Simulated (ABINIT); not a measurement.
Two runs on NaH (Fm-3m).

```xyz
2
Lattice="0.0000 2.3864 2.3864 2.3864 0.0000 2.3864 2.3864 2.3864 0.0000" Properties=species:S:1:pos:R:3 pbc="T T T"
Na    0.0000    0.0000    0.0000
H     2.3864    2.3864    2.3864
```

The cell and positions are those that the Materials Project relaxed with its own functionals (PBE, PBE+U or r2SCAN), kept fixed.

The first (ABINIT, G0W0 on PBE, norm-conserving files, 4×4×4 mesh, 38 bands, screening to 130.6 eV, Godby-Needs plasmon pole) moved the gap on the mesh from 3.83 eV to 5.98 eV.

What gap does the second give (ABINIT, evGW0 on PBE, norm-conserving files, 4×4×4 mesh, 38 bands, screening to 130.6 eV, Godby-Needs plasmon pole, carried to self-consistency)?

6.39 eV, that is +0.41 eV from the first. Updating the levels in G widens the gap a little.

The 4×4×4 mesh is coarse for this cell, which bears on the long-range parts of exchange and screening.

Measured cost of this study's runs, whether or not they are used above (ABINIT, PBE, NaH, 2 atoms, cutoff 38 Ha), all on 4 MPI ranks of Arm Neoverse V1, shared host:

| run | k-mesh | bands | screening cutoff | frequencies | runs | wall time |
| --- | --- | --- | --- | --- | --- | --- |
| SCF | 8×8×8 | – | – | – | 1 | 5.8 s |
| states at fixed density | 4×4×4 | 42 | – | – | 1 | 4.4 s |
| screening | 4×4×4 | 38 | 4.8 Ha | plasmon pole | 1 | 3.9 s |
| G0W0 self-energy | 4×4×4 | 38 | 4.8 Ha | plasmon pole | 1 | 3.2 s |
| evGW0 self-energy, one cycle | 4×4×4 | 38 | 4.8 Ha | plasmon pole | 3 | 11 s each |

Each time is that of one step. Some steps read the files of earlier runs, which need not all be listed here.

[Paths, hosts, dates, memory and timing lines, banners, echoed tables and standing remarks are left out of the program output.]

[Logs are printed without paths, hosts, clocks, repeated set-up lines and the standing remarks that a program may print on its own settings, such as how far it seeks lower states.]

[Runs of the session that timed out or met a known fault of the program may be left out.]

[Hosts, paths, dates, database ids (printed as entryN), source tags and the programs' standing remarks are cut or masked in the printed files.]

[G0W0 gaps are taken among the corrected bands and points alone; a level outside them can change the order at an edge.]

[Where the unnamed code stands beside ABINIT at settings called matched, ABINIT's density can come from a denser mesh and the files from another edition; pairs whose starting gaps differed by over 0.03 eV were left out, so agreement reads better than it is.]
